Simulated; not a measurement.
# NbC (Niobocarbide, Fm-3m): optical mode 2 T1u, singlet against strain, fitted and tested on a withheld row

System: NbC (Niobocarbide, Fm-3m), 1 C and 1 Nb in the cell. From the study “NbC (Niobocarbide, Fm-3m): modes against biaxial strain in the (001) plane”.

Method: DFT LDA, scalar-relativistic, plane waves, PAW; PAW set soft_1. Settings shared by all rows: cutoff 420 eV. These are harmonic frequencies at zero temperature: anharmonic shifts, linewidths and thermal expansion are left out. The runs are without spin polarisation, although the cell has an odd electron count. The PAW files were made for PBE; the program adapts parts of them to the functional of the run, but their partial waves stay those of PBE, an approximation that was not tested in this session. Only the zone centre was solved, so an instability at another wavevector cannot show here.

Optical modes are counted from below at rest and tracked from member to member by their patterns, and modes that stay within 0.3 cm⁻¹ of each other stand once; labels, where given, are those at rest; the edges not held and the atoms are relaxed in each cell; all runs use 16×16×16 k points and Methfessel-Paxton smearing of 0.2 eV.

Results; the value marked ? is withheld:

```
strain (%)  optical mode 2 T1u, singlet (cm⁻¹)
        -4                               475.6
        -3                               502.3
        -2                               523.8
        -1                               541.2
         0                                   ?
         1                               564.6
         2                               572.4
         3                               579.0
         4                               586.0
```

**Question.** Choose a law, fit it, and give the withheld optical mode 2 T1u, singlet (strain = 0 %).

**Law.** A mode that keeps its pattern shifts smoothly with strain, linearly at first; a cubic holds the slope and its change. In symbols, ω = c0 + c1 x + c2 x² + c3 x³, x in %, with optical mode 2 T1u, singlet in cm⁻¹.

**Fit.** Least squares on 8 rows gives c0 = 554.126, c1 = 11.553, c2 = -1.4684 and c3 = 0.13998.

```
strain (%)  computed     fit  computed − fit
        -4     475.6  475.46            0.14
        -3     502.3  502.47           -0.17
        -2     523.8  524.03           -0.23
        -1     541.2  540.96            0.24
         1     564.6  564.35            0.25
         2     572.4  572.48           -0.08
         3     579.0  579.35           -0.35
         4     586.0  585.80            0.20
```

At zero strain the mode shifts by 11.6 cm⁻¹, or 2.08 %, for each percent of strain.

**Prediction.** At strain = 0 % the law predicts 554.13 cm⁻¹. The computed value is 554.6 cm⁻¹, 0.47 above the prediction (0.1 % of it). The row lies between fitted rows, so this is an interpolation. The miss is 2.2 times the rms residual of the fit, 0.22.

Measured cost of this study's runs, whether or not they are used above (LDA, NbC, 2 atoms, cutoff 420 eV), all on 4 threads of Arm Neoverse V1, shared host:

| run | k-mesh | runs | wall time |
| --- | --- | --- | --- |
| cell relaxation | 8×8×8 | 1 | 1.3 s |
| cell relaxation | 16×16×16 | 10 | 2.8 to 11 s each |
| DFPT phonons | 16×16×16 | 9 | 8.9 to 23 s each |

[Logs are printed without paths, hosts, clocks, repeated set-up lines and the standing remarks that a program may print on its own settings, such as how far it seeks lower states.]

[Hosts, paths, dates, database ids (printed as entryN), source tags and the programs' standing remarks are cut or masked in the printed files.]
